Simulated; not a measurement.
Records of electronic-structure calculations.

```
Angle-resolved view of the (111) face of fcc Au (6-atom slab)
1.0
     2.87792    0.00000    0.00000
     1.43896    2.49236    0.00000
     0.00000    0.00000   27.74908
Au
6
Direct
  0.00000 0.00000 0.71313
  0.33333 0.33333 0.62696
  0.66667 0.66667 0.54234
  0.00000 0.00000 0.45766
  0.33333 0.33333 0.37304
  0.66667 0.66667 0.28687
# method: DFT, PBEsol, plane-wave PAW, default files, scalar-relativistic
# program: unnamed code
# settings of one run: cutoff 420 eV, 18×18×1 k-mesh, Fermi-Dirac occupations, smearing width 0.05 eV, photon energies (21.2, 40.8, 900, 1486.7, 5414.7) eV, gaussian fwhm 0.45 eV, lorentzian fwhm at zero 0.1 eV, sample temperature 77 K, light linear, analyser angle 30 deg from the beam (unpolarised) or the polarisation (linear), emission gaussian fwhm 0.2 eV, emission angle 30 deg from the normal, DOS method Gaussian, spectral half width 0.1 eV, supercell matrix ([1, 0, 0], [0, 1, 0], [0, 0, 1]), paw
# cost: 2 runs, 31 s in all on 4 threads of Arm Neoverse V1, shared host (the runs of this entry)
# notes: The program’s warnings: gradients without spin orbit and xc potential rough in thin density. Papers on this face give 5.3 to 5.5553 eV, so a single measurement carries that much doubt. Spin–orbit coupling is left out, which matters for the heavy atoms here.
# work function: 5.34 eV
# states held at the top: -1.38 eV at M (49 % on each face); -1.39 eV at M (50 % on each face); -2.08 eV at Γ (48 % on each face)
# Au 5d centre of the filled part above −10 eV, from the plotted curve, layer 1: -3.59 eV
# Au 5d centre of the filled part above −10 eV, from the plotted curve, layer 3: -4.11 eV
# Au 5d centre of the filled part above −10 eV, from the plotted curve, middle: -4.11 eV
```

[Logs are printed without paths, hosts, clocks, repeated set-up lines and the standing remarks that a program may print on its own settings, such as how far it seeks lower states.]

[Hosts, paths, dates, database ids (printed as entryN), source tags and the programs' standing remarks are cut or masked in the printed files.]

[Maps of the electrostatic potential energy from the program leave out the sawtooth potential of an applied field or a dipole correction, so their vacuum need not be flat; work functions include it.]
